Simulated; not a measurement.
# O_i (6-fold void) in SiO2 (P3_221), charge 0

One charge state (0) of a self-interstitial in SiO2 (P3_221), run in a cell of 72 host atoms with 1 O put in.

Calculated with an electronic-structure code; plane-wave PAW DFT, PBEsol; relaxation and single points of a defect supercell.

## 1. The starting structure

The cell holds 73 atoms: 24 Si and 49 O. Its edges and angles: a = 9.896 Å, b = 9.896 Å, c = 10.882 Å, α = 90.0°, β = 90.0°, γ = 120.0°. It derives from SiO2 (space group P3_221). Nearest the centre at fractional (0.463, 0.173, 0.405): O73 at 0.00 Å, O9 at 2.18 Å, Si3 at 2.18 Å, O17 at 2.19 Å, O40 at 2.19 Å, O23 at 2.19 Å, O7 at 2.37 Å, O43 at 2.63 Å.

Screening for the image-charge correction: ε∞ = (2.49, 2.49, 2.52), ε0 = (4.62, 4.62, 4.85), from a response run on this crystal (DFPT, PBEsol) at that run's own cell.

The cell's shortest repeat is 9.9 Å.

The total moment is held at 2 μB.

## 2. Relaxation, PBEsol

Each atom starts 0.05 Å or so off its site in a random direction. Forces are taken at one point at (¼, ¼, ¼). The moment is locked at 2 μB to get this spin state; other moments, where tried, are runs of their own.

Input file q0_M2.relax/input.yaml:

```yaml
crystal:
  lattice:
    - [9.89597334, 0.0, 0.0]
    - [-4.94798667, 8.57016431, 0.0]
    - [0.0, 0.0, 10.88247842]
  atoms:
    - { symbol: Si, position: [0.0, 0.23518716, 0.16666667] }
    - { symbol: Si, position: [0.26481284, 0.26481284, 0.0] }
    - { symbol: Si, position: [0.23518716, 0.0, 0.33333333] }
    - { symbol: O, position: [0.0728039, 0.36653248, 0.27390324] }
    - { symbol: O, position: [0.29372858, 0.4271961, 0.44056991] }
    - { symbol: O, position: [0.13346752, 0.20627142, 0.10723658] }
    - { symbol: O, position: [0.20627142, 0.13346752, 0.39276342] }
    - { symbol: O, position: [0.4271961, 0.29372858, 0.05943009] }
    - { symbol: O, position: [0.36653248, 0.0728039, 0.22609676] }
    - { symbol: Si, position: [0.0, 0.23518716, 0.66666667] }
    - { symbol: Si, position: [0.26481284, 0.26481284, 0.5] }
    - { symbol: Si, position: [0.23518716, 0.0, 0.83333333] }
    - { symbol: O, position: [0.0728039, 0.36653248, 0.77390324] }
    - { symbol: O, position: [0.29372858, 0.4271961, 0.94056991] }
    - { symbol: O, position: [0.13346752, 0.20627142, 0.60723658] }
    - { symbol: O, position: [0.20627142, 0.13346752, 0.89276342] }
    - { symbol: O, position: [0.4271961, 0.29372858, 0.55943009] }
    - { symbol: O, position: [0.36653248, 0.0728039, 0.72609676] }
    - { symbol: Si, position: [0.0, 0.73518716, 0.16666667] }
    - { symbol: Si, position: [0.26481284, 0.76481284, 0.0] }
    - { symbol: Si, position: [0.23518716, 0.5, 0.33333333] }
    - { symbol: O, position: [0.0728039, 0.86653248, 0.27390324] }
    - { symbol: O, position: [0.29372858, 0.9271961, 0.44056991] }
    - { symbol: O, position: [0.13346752, 0.70627142, 0.10723658] }
    - { symbol: O, position: [0.20627142, 0.63346752, 0.39276342] }
    - { symbol: O, position: [0.4271961, 0.79372858, 0.05943009] }
    - { symbol: O, position: [0.36653248, 0.5728039, 0.22609676] }
    - { symbol: Si, position: [0.0, 0.73518716, 0.66666667] }
    - { symbol: Si, position: [0.26481284, 0.76481284, 0.5] }
    - { symbol: Si, position: [0.23518716, 0.5, 0.83333333] }
    - { symbol: O, position: [0.0728039, 0.86653248, 0.77390324] }
    - { symbol: O, position: [0.29372858, 0.9271961, 0.94056991] }
    - { symbol: O, position: [0.13346752, 0.70627142, 0.60723658] }
    - { symbol: O, position: [0.20627142, 0.63346752, 0.89276342] }
    - { symbol: O, position: [0.4271961, 0.79372858, 0.55943009] }
    - { symbol: O, position: [0.36653248, 0.5728039, 0.72609676] }
    - { symbol: Si, position: [0.5, 0.23518716, 0.16666667] }
    - { symbol: Si, position: [0.76481284, 0.26481284, 0.0] }
    - { symbol: Si, position: [0.73518716, 0.0, 0.33333333] }
    - { symbol: O, position: [0.5728039, 0.36653248, 0.27390324] }
    - { symbol: O, position: [0.79372858, 0.4271961, 0.44056991] }
    - { symbol: O, position: [0.63346752, 0.20627142, 0.10723658] }
    - { symbol: O, position: [0.70627142, 0.13346752, 0.39276342] }
    - { symbol: O, position: [0.9271961, 0.29372858, 0.05943009] }
    - { symbol: O, position: [0.86653248, 0.0728039, 0.22609676] }
    - { symbol: Si, position: [0.5, 0.23518716, 0.66666667] }
    - { symbol: Si, position: [0.76481284, 0.26481284, 0.5] }
    - { symbol: Si, position: [0.73518716, 0.0, 0.83333333] }
    - { symbol: O, position: [0.5728039, 0.36653248, 0.77390324] }
    - { symbol: O, position: [0.79372858, 0.4271961, 0.94056991] }
    - { symbol: O, position: [0.63346752, 0.20627142, 0.60723658] }
    - { symbol: O, position: [0.70627142, 0.13346752, 0.89276342] }
    - { symbol: O, position: [0.9271961, 0.29372858, 0.55943009] }
    - { symbol: O, position: [0.86653248, 0.0728039, 0.72609676] }
    - { symbol: Si, position: [0.5, 0.73518716, 0.16666667] }
    - { symbol: Si, position: [0.76481284, 0.76481284, 0.0] }
    - { symbol: Si, position: [0.73518716, 0.5, 0.33333333] }
    - { symbol: O, position: [0.5728039, 0.86653248, 0.27390324] }
    - { symbol: O, position: [0.79372858, 0.9271961, 0.44056991] }
    - { symbol: O, position: [0.63346752, 0.70627142, 0.10723658] }
    - { symbol: O, position: [0.70627142, 0.63346752, 0.39276342] }
    - { symbol: O, position: [0.9271961, 0.79372858, 0.05943009] }
    - { symbol: O, position: [0.86653248, 0.5728039, 0.22609676] }
    - { symbol: Si, position: [0.5, 0.73518716, 0.66666667] }
    - { symbol: Si, position: [0.76481284, 0.76481284, 0.5] }
    - { symbol: Si, position: [0.73518716, 0.5, 0.83333333] }
    - { symbol: O, position: [0.5728039, 0.86653248, 0.77390324] }
    - { symbol: O, position: [0.79372858, 0.9271961, 0.94056991] }
    - { symbol: O, position: [0.63346752, 0.70627142, 0.60723658] }
    - { symbol: O, position: [0.70627142, 0.63346752, 0.89276342] }
    - { symbol: O, position: [0.9271961, 0.79372858, 0.55943009] }
    - { symbol: O, position: [0.86653248, 0.5728039, 0.72609676] }
    - { symbol: O, position: [0.462931, 0.173328, 0.405135] }
  host:
    repeats: [2, 2, 2]
    atoms:
      - { symbol: Si, position: [0.0, 0.47037431, 0.33333333] }
      - { symbol: Si, position: [0.52962569, 0.52962569, 0.0] }
      # ... 7 more atoms of the perfect host
basis:
  ecutwfc: 420
  xc_grid: 2
hamiltonian:
  xc: pbesol
kpoints:
  mp_grid: { grid: [1, 1, 1], shift: [0.25, 0.25, 0.25] }
magnetization:
  spin_polarized: true
  initial_magnetization: 2
  spin_locking: { lock_magnetization: hard }
scf:
  occupations: { method: fixed }
  max_iter: 60
output:
  forces: true
  charged_corrections:
    epsilon: [2.49, 2.49, 2.52]
    static_epsilon: [4.62, 4.62, 4.85]
    defect_position: [0.462931, 0.173328, 0.405135]
relax:
  f_tol: 0.02
  max_steps: 80
  random_displacement: { amplitude: 0.05, seed: 2746 }
checkpoint:
  write: "../q0_M2.relax.run"
  compress: false
  write_wavefunctions: true
  write_every: 100000
```

Command:

```bash
dft run input.yaml --threads 8 --pin off --max-ram 22609MiB --backend cpu --events-out ev --progress --plain --runs-dir out
```

Numbers of over 12 decimals in the logs are rounded to 6 here.

Output:

```text
[... repeated set-up lines and file paths are left out, and long positions are rounded to six places ...]
Engine: dft, aarch64-unknown-linux-gnu
Pseudopotentials: kind: paw
Pseudopotential: Si, paw, valence charge 4, recommended cutoff 420 eV (normal), Si.paw
Pseudopotential: O, paw, valence charge 6, recommended cutoff 420 eV (normal), O.paw
Functional definition: PBEsol
  exchange = pbesol_x
  correlation = pbesol_c
Crystal: 73 atoms, lattice volume = 922.944 Å³
Basis set: ecut = 420 eV, 18049 PW (Γ), exchange–correlation on 144×144×150 points (8 copies of the dense FFT grid, shifted against one another)
Bands: 269, of which v1, the nominal top of the filled ones, is band 195 counted from 1 (194 counted from 0)
Symmetry: 1 space group operations
k-points: 1
Non-local potential: Si, projectors of the file, l = 0: 2, l = 1: 2, l = 2: 2
Non-local potential: O, projectors of the file, l = 0: 2, l = 1: 2, l = 2: 1
PAW form: soft (Blöchl's): semilocal exchange-correlation on the pseudo side does not see the compensation charge
PAW frozen core: Si, regenerated for the run's functional, and the local potential with it (the file was generated under x = pbe(κ = 0.804, μ = 0.219515), c = pbe(β = 0.066725))
PAW frozen core: O, regenerated for the run's functional, and the local potential with it (the file was generated under x = pbe(κ = 0.804, μ = 0.219515), c = pbe(β = 0.066725))
PAW one-centre angular grid: Si, 110 points (default); XC on 64 Gauss nodes
PAW one-centre angular grid: O, 110 points (default); XC on 64 Gauss nodes
Initial density: superposition of atomic densities (chi_scale 0.1, normalization cell, long waves kept (reshape's long-wave potential 0.19 eV rms))
Starting moments: Σ|m| = 2 μB on 73 of 73 sites
Initial wavefunctions: pseudopotential atomic-orbital guess
Functional: x = pbesol(κ = 0.804, μ = 0.123457), c = pbesol(β = 0.046)
SCF iter   1: F=—  HF=-42506.027176 eV  |F-HF|=—  |Δ(HF+E_count)|=         —  Δρ=6.69e-2 (↑6.12e-2 ↓6.69e-2)  dr2=1.27e2  dr2_m=3.02e0  M=2.000 μB ∫|m|=2.095 μB  β_m=0.30  ethr=3.10e-3  ⟨swp⟩=4.0  Hψ=1906  notcnv=0  defer=138
preconditioner: auto → Resta (q_TF=auto, 2.363 Å⁻¹)  ε∞=2.9  [insulator: Δε(μ)=0.637 eV  Ē_g=17.731 eV  n_scr=212 (ndim 8)  ℏωp=24.1 eV  f_vac=0.006  ε∞_Penn≈2.9]
spin=Collinear: Resta preconditioning applied to the charge; magnetization (m = ρ↑ − ρ↓) channel mixes plain (no charge-response kernel on spin).
SCF iter   2: F=—  HF=-42475.835934 eV  |F-HF|=—  |Δ(HF+E_count)|=    3.02e1  Δρ=3.24e-2 (↑3.07e-2 ↓3.24e-2)  dr2=2.75e1  dr2_m=1.43e0  M=2.000 μB ∫|m|=2.074 μB  β_m=0.42  ethr=3.10e-3  ⟨swp⟩=3.0  Hψ=954  notcnv=0  defer=144
SCF iter   3: F=—  HF=-42469.844300 eV  |F-HF|=—  |Δ(HF+E_count)|=    5.99e0  Δρ=1.44e-2 (↑1.37e-2 ↓1.44e-2)  dr2=2.87e0  dr2_m=3.12e-1  M=2.000 μB ∫|m|=2.072 μB  β_m=0.64  ethr=3.10e-3  ⟨swp⟩=2.0  Hψ=853  notcnv=0  defer=143
SCF iter   4: F=—  HF=-42469.981983 eV  |F-HF|=—  |Δ(HF+E_count)|=   1.38e-1  Δρ=5.55e-3 (↑4.41e-3 ↓5.55e-3)  dr2=7.42e-1  dr2_m=1.91e-2  M=2.000 μB ∫|m|=2.085 μB  β_m=0.53  ethr=7.37e-4  ⟨swp⟩=2.5  Hψ=780  notcnv=0  defer=144
SCF iter   5: F=—  HF=-42469.881540 eV  |F-HF|=—  |Δ(HF+E_count)|=   1.00e-1  Δρ=1.01e-3 (↑8.69e-4 ↓1.01e-3)  dr2=2.95e-2  dr2_m=1.16e-3  M=2.000 μB ∫|m|=2.089 μB  β_m=0.71  ethr=1.90e-4  ⟨swp⟩=2.5  Hψ=854  notcnv=0  defer=144
SCF iter   6: F=—  HF=-42469.914122 eV  |F-HF|=—  |Δ(HF+E_count)|=   3.26e-2  Δρ=4.86e-4 (↑4.21e-4 ↓4.86e-4)  dr2=5.25e-3  dr2_m=1.29e-4  M=2.000 μB ∫|m|=2.090 μB  β_m=0.78  ethr=7.56e-6  ⟨swp⟩=2.5  Hψ=709  notcnv=0  defer=144
SCF iter   7: F=—  HF=-42469.919229 eV  |F-HF|=—  |Δ(HF+E_count)|=   5.11e-3  Δρ=2.86e-4 (↑2.17e-4 ↓2.86e-4)  dr2=1.70e-3  dr2_m=5.24e-5  M=2.000 μB ∫|m|=2.090 μB  β_m=0.67  ethr=1.34e-6  ⟨swp⟩=2.0  Hψ=930  notcnv=0  defer=144
SCF iter   8: F=—  HF=-42469.919373 eV  |F-HF|=—  |Δ(HF+E_count)|=   1.45e-4  Δρ=7.54e-5 (↑4.69e-5 ↓7.54e-5)  dr2=1.08e-4  dr2_m=1.28e-5  M=2.000 μB ∫|m|=2.090 μB  β_m=0.82  ethr=4.35e-7  ⟨swp⟩=2.0  Hψ=792  notcnv=0  defer=144
SCF iter   9: F=—  HF=-42469.919537 eV  |F-HF|=—  |Δ(HF+E_count)|=   1.63e-4  Δρ=3.29e-5 (↑3.29e-5 ↓3.04e-5)  dr2=2.55e-5  dr2_m=2.31e-7  M=2.000 μB ∫|m|=2.090 μB  β_m=0.70  ethr=2.76e-8  ⟨swp⟩=2.5  Hψ=791  notcnv=0  defer=144
SCF iter  10: F=-42469.919539 eV  HF=-42469.919538 eV  |F-HF|=1.44e-6  |Δ(HF+E_count)|=   1.41e-6  Δρ=7.77e-6 (↑6.11e-6 ↓7.77e-6)  dr2=1.13e-6  dr2_m=5.16e-8  M=2.000 μB ∫|m|=2.090 μB  ethr=2.56e-9  ⟨swp⟩=4.0  Hψ=1602  notcnv=0
SCF 1 converged in 10 iterations: F = -42469.919539 eV  dr2 = 1.13e-6
  greatest PAW one-centre occupation: 0.898 electrons in one spin orbital (limit 2), on the O atom at site 72 (counted from 0), in its partial waves of l = 0
relax step   1: F+E_penalty+E_count = -42469.91953944 eV  Δ(F+E_penalty+E_count) = +0.000e0 eV  max|allowed force component| = 4.079e0 eV/Å  Δτ_max = 0.0000 Å  (10 SCF iters, dr2 threshold 1.00e-5 eV, accepted)
[... the SCF cycles and remarks between the steps are left out from here to the last step ...]
relax step   2: F+E_penalty+E_count = -42472.07410620 eV  Δ(F+E_penalty+E_count) = -2.155e0 eV  max|allowed force component| = 2.683e0 eV/Å  Δτ_max = 0.1640 Å  (7 SCF iters, dr2 threshold 1.00e-4 eV, accepted)
relax step   3: F+E_penalty+E_count = -42473.53182821 eV  Δ(F+E_penalty+E_count) = -1.458e0 eV  max|allowed force component| = 6.105e-1 eV/Å  Δτ_max = 0.2000 Å  (8 SCF iters, dr2 threshold 1.00e-4 eV, accepted)
relax step   4: F+E_penalty+E_count = -42473.61692247 eV  Δ(F+E_penalty+E_count) = -8.509e-2 eV  max|allowed force component| = 5.921e-1 eV/Å  Δτ_max = 0.1425 Å  (7 SCF iters, dr2 threshold 2.33e-5 eV, accepted)
relax step   5: F+E_penalty+E_count = -42473.64126198 eV  Δ(F+E_penalty+E_count) = -2.434e-2 eV  max|allowed force component| = 2.255e-1 eV/Å  Δτ_max = 0.0426 Å  (6 SCF iters, dr2 threshold 2.19e-5 eV, accepted)
relax step   6: F+E_penalty+E_count = -42473.63603387 eV  Δ(F+E_penalty+E_count) = +5.228e-3 eV  max|allowed force component| = 6.091e-1 eV/Å  Δτ_max = 0.1237 Å  (8 SCF iters, dr2 threshold 7.38e-6 eV, rejected (line search))
relax step   7: F+E_penalty+E_count = -42473.66295898 eV  Δ(F+E_penalty+E_count) = -2.170e-2 eV  max|allowed force component| = 1.212e-1 eV/Å  Δτ_max = 0.0608 Å  (9 SCF iters, accepted)
relax step   8: F+E_penalty+E_count = -42473.66590694 eV  Δ(F+E_penalty+E_count) = -2.948e-3 eV  max|allowed force component| = 4.165e-2 eV/Å  Δτ_max = 0.0310 Å  (7 SCF iters, dr2 threshold 2.13e-6 eV, accepted)
relax step   9: F+E_penalty+E_count = -42473.66675911 eV  Δ(F+E_penalty+E_count) = -8.522e-4 eV  max|allowed force component| = 5.783e-2 eV/Å  Δτ_max = 0.0370 Å  (9 SCF iters, accepted)
relax step  10: F+E_penalty+E_count = -42473.66723108 eV  Δ(F+E_penalty+E_count) = -4.720e-4 eV  max|allowed force component| = 5.800e-2 eV/Å  Δτ_max = 0.0174 Å  (8 SCF iters, accepted)
relax step  11: F+E_penalty+E_count = -42473.66741648 eV  Δ(F+E_penalty+E_count) = -1.854e-4 eV  max|allowed force component| = 3.689e-2 eV/Å  Δτ_max = 0.0101 Å  (6 SCF iters, dr2 threshold 3.36e-6 eV, accepted)
relax step  12: F+E_penalty+E_count = -42473.66767484 eV  Δ(F+E_penalty+E_count) = -2.584e-4 eV  max|allowed force component| = 2.013e-2 eV/Å  Δτ_max = 0.0053 Å  (6 SCF iters, dr2 threshold 5.50e-7 eV, accepted)
SCF iter   1: F=—  HF=-42473.668878 eV  |F-HF|=—  |Δ(HF+E_count)|=         —  Δρ=1.03e-4 (↑7.64e-5 ↓1.03e-4)  dr2=1.17e-4  dr2_m=2.55e-5  M=2.000 μB ∫|m|=2.113 μB  β_m=0.30  ethr=3.73e-7  ⟨swp⟩=4.0  Hψ=1064  notcnv=0  defer=144
SCF iter   2: F=—  HF=-42473.668874 eV  |F-HF|=—  |Δ(HF+E_count)|=   4.74e-6  Δρ=7.19e-5 (↑5.41e-5 ↓7.19e-5)  dr2=5.36e-5  dr2_m=1.38e-5  M=2.000 μB ∫|m|=2.113 μB  β_m=0.60  ethr=2.99e-8  ⟨swp⟩=2.0  Hψ=654  notcnv=0  defer=138
SCF iter   3: F=—  HF=-42473.667708 eV  |F-HF|=—  |Δ(HF+E_count)|=   1.17e-3  Δρ=3.28e-5 (↑1.69e-5 ↓3.28e-5)  dr2=1.77e-5  dr2_m=1.36e-6  M=2.000 μB ∫|m|=2.112 μB  β_m=0.51  ethr=1.37e-8  ⟨swp⟩=2.0  Hψ=743  notcnv=0  defer=138
SCF iter   4: F=—  HF=-42473.667706 eV  |F-HF|=—  |Δ(HF+E_count)|=   2.47e-6  Δρ=7.91e-6 (↑5.77e-6 ↓7.91e-6)  dr2=7.87e-7  dr2_m=1.14e-7  M=2.000 μB ∫|m|=2.112 μB  β_m=0.55  ethr=4.55e-9  ⟨swp⟩=2.0  Hψ=742  notcnv=0  defer=138
SCF iter   5: F=—  HF=-42473.667706 eV  |F-HF|=—  |Δ(HF+E_count)|=   5.76e-9  Δρ=3.26e-6 (↑2.27e-6 ↓3.26e-6)  dr2=1.46e-7  dr2_m=2.27e-8  M=2.000 μB ∫|m|=2.112 μB  β_m=0.65  ethr=2.02e-10  ⟨swp⟩=2.0  Hψ=742  notcnv=0  defer=138
SCF iter   6: F=-42473.667706 eV  HF=-42473.667706 eV  |F-HF|=4.48e-9  |Δ(HF+E_count)|=   3.71e-8  Δρ=1.01e-6 (↑7.30e-7 ↓1.01e-6)  dr2=1.99e-8  dr2_m=1.45e-9  M=2.000 μB ∫|m|=2.112 μB  ethr=2.56e-11  ⟨swp⟩=4.0  Hψ=1570  notcnv=0
SCF 13 converged in 6 iterations: F = -42473.667706 eV  dr2 = 1.99e-8
relax step  13: F+E_penalty+E_count = -42473.66770567 eV  Δ(F+E_penalty+E_count) = -3.083e-5 eV  max|allowed force component| = 1.202e-2 eV/Å  Δτ_max = 0.0017 Å  (6 SCF iters, accepted)
NSCF: frozen V_eff on 1 k-points
the band table was solved once a step of the walk had ended and its energy, with any forces and stress, was formed, with the checks that follow a solve (2900 applications of the Hamiltonian). They found nothing against the state; [...]
SCF converged after 6 iterations
Stability checked in part: among states of this total moment the steps that led to this state did not find it unstable. No probe was made; neither looks for a lower state of another moment (fixed_total_moment; see scf.lower_state_search)
Magnetization: 2.0000 μB (196.0000 up, 194.0000 down)
Absolute magnetization: 2.1132 μB (∫|ρ↑−ρ↓|, with the PAW one-centre terms)
Spin contamination: 0.0058 ħ² per cell (⟨S²⟩ above its minimum at these occupations)
Per-site moments (μB) at R_I (Å): [(9.920704580534041e-7, 0.668102), (2.4811819092442673e-6, 0.666823), (-0.0052619, 0.677026), [... 70 left out ...]
Free energy (F): -42473.667706 eV
Harris-Foulkes:  -42473.667706 eV  (|F-HF|=4.48e-9)
Internal energy: -42473.667706 eV  (E = F + TS)
E sigma→0 (E₀):  -42473.667706 eV
Fermi energy:    2.627277 (↑ 2.521647, ↓ 2.627277) eV
--- Per-component energies (eV) ---
  E_band       = -1712.897104
  E_kinetic    = 9788.440753
  E_local      = -23959.327050  (includes V_loc(G=0)·N_el)
  E_nonlocal   = 2952.453511
  E_hartree    = 8556.471135
  E_xc         = -4906.979986
  E_vxc        = -5737.635638  (∫ρ·V_xc dr)
  E_paw        = -19491.722461  (= ΣΔE_a)
  E_vpaw       = -1869.898473  (= ΣTr[D̂ρ^β])
  E_aug_tail   = 0.126496  (compensation charges beyond the density's cutoff)
  E_ewald      = -15415.616668
  E_core_change = 2.486563  (= ΣΔE_core)
  E_smearing   = -0.000000  (= −TS)
  E_closure    = -0.000000  (closes the sum)
  Σ components = -42473.667706   (vs F -42473.667706, Δ=0.00e0)
--- Forces (eV/Å), atoms counted from 1 ---
  atom   1  Si    -0.00045967    -0.00045707    -0.00142695
  atom   2  Si     0.00171679     0.00237499     0.00232348
  atom   3  Si    -0.00000923     0.00443417     0.00016026
  [... 3 atoms left out ...]
  atom   7  O      0.00053524    -0.00045189    -0.00022979
  [... 1 atom left out ...]
  atom   9  O     -0.00184121    -0.00382682    -0.00058848
  [... 7 atoms left out ...]
  atom  17  O      0.00173815     0.00134814     0.00439006
  [... 5 atoms left out ...]
  atom  23  O      0.00099987    -0.00525140     0.00158463
  [... 13 atoms left out ...]
  atom  37  Si    -0.00170059     0.00016722    -0.00328099
  [... 2 atoms left out ...]
  atom  40  O      0.00240277     0.00595459     0.00308515
  [... 2 atoms left out ...]
  atom  43  O     -0.00172793     0.00286659     0.00218064
  [... 7 atoms left out ...]
  atom  51  O     -0.00391323     0.00174295     0.00349346
  [... 21 atoms left out ...]
  atom  73  O      0.00096948     0.00170078     0.00098163
  max |Σ_I F_I| component: 2.32e-5 eV/Å
--- Band table (eV) ---
  k-point 0 ↑: bands = ["-16.9377", "-16.6664", "-16.5992", "-16.5673", [... 261 left out ...] "14.1582", "14.2151", "14.2501", "14.2754"]
  k-point 0 ↓: bands = ["-16.7562", "-16.5970", "-16.5803", "-16.5324", [... 261 left out ...] "14.1650", "14.2269", "14.2594", "14.2868"]
--- Relaxed structure (13 steps of the walk, 12 accepted, 0 SCFs on fresh bases) ---
  F+E_penalty+E_count = -42473.66770567 eV   max|allowed force component| = 1.202e-2 eV/Å
  atoms:
    - { symbol: Si, position: [0.004010, 0.230435, 0.165289] }
    - { symbol: Si, position: [0.266892, 0.264355, -0.005075] }
    - { symbol: Si, position: [0.249258, 0.018894, 0.339492] }
    [... 3 atoms left out ...]
    - { symbol: O, position: [0.190648, 0.134289, 0.396953] }
    [... 1 atom left out ...]
    - { symbol: O, position: [0.360072, 0.076014, 0.212439] }
    [... 7 atoms left out ...]
    - { symbol: O, position: [0.424779, 0.293849, 0.561728] }
    [... 5 atoms left out ...]
    - { symbol: O, position: [0.270510, 0.910072, 0.445236] }
    [... 13 atoms left out ...]
    - { symbol: Si, position: [0.503590, 0.238952, 0.158248] }
    [... 2 atoms left out ...]
    - { symbol: O, position: [0.576783, 0.375682, 0.261871] }
    [... 2 atoms left out ...]
    - { symbol: O, position: [0.719385, 0.134358, 0.394278] }
    [... 7 atoms left out ...]
    - { symbol: O, position: [0.636199, 0.208895, 0.608629] }
    [... 21 atoms left out ...]
    - { symbol: O, position: [0.450245, 0.144268, 0.402898] }
```

Elapsed: 5 min, on 8 threads of Arm Neoverse V2, shared host; peak memory 2.8 GiB; 24 min of CPU time.

Relaxation path:

```
step  energy less that of the first step (eV)  largest force component (eV/Å)
   1                                   0.0000                          4.0793
   2                                  -2.1546                          2.6827
   3                                  -3.6123                          0.6105
   4                                  -3.6974                          0.5921
   5                                  -3.7217                          0.2255
   6                                  -3.7165                          0.6091
   7                                  -3.7434                          0.1212
   8                                  -3.7464                          0.0417
   9                                  -3.7472                          0.0578
  10                                  -3.7477                          0.0580
  11                                  -3.7479                          0.0369
  12                                  -3.7481                          0.0201
  13                                  -3.7482                          0.0120
```

Relaxation step 6 was tried and not accepted.

The atoms that moved most (Å, from the sites as typed, ahead of the random displacement, the mean shift of all atoms taken out):

```
atom      dx      dy      dz  length
 O73   0.012  -0.249  -0.025   0.250
 O23  -0.152  -0.146   0.050   0.217
 Si3   0.039   0.162   0.066   0.180
  O9  -0.086   0.028  -0.149   0.175
  O7  -0.165   0.007   0.045   0.172
 O40  -0.013   0.079  -0.132   0.154
 O22   0.035   0.140   0.004   0.145
  O8   0.047   0.015  -0.127   0.136
```

The largest force component ends at 0.0120 eV/Å, within the tolerance of 0.02 eV/Å. The energy fell by 3.75 eV, counted from the randomly displaced start.

Neighbours of O73 at the end:

```
atom  distance (Å)
 Si3         1.872
 O23         2.151
  O9         2.224
 O17         2.370
 O40         2.510
  O7         2.522
 O43         2.715
 O51         2.762
Si37         2.784
```

[end of part 1 of 2]

[Logs are printed without paths, hosts, clocks, repeated set-up lines and the standing remarks that a program may print on its own settings, such as how far it seeks lower states.]

[Hosts, paths, dates, database ids (printed as entryN), source tags and the programs' standing remarks are cut or masked in the printed files.]

[A defect's name tells the site on which it was built; relaxed atoms can leave that site.]

[For some hosts the program warned that the k-mesh of the response run may be too coarse for force constants and the static dielectric constant; such warnings are not shown here.]
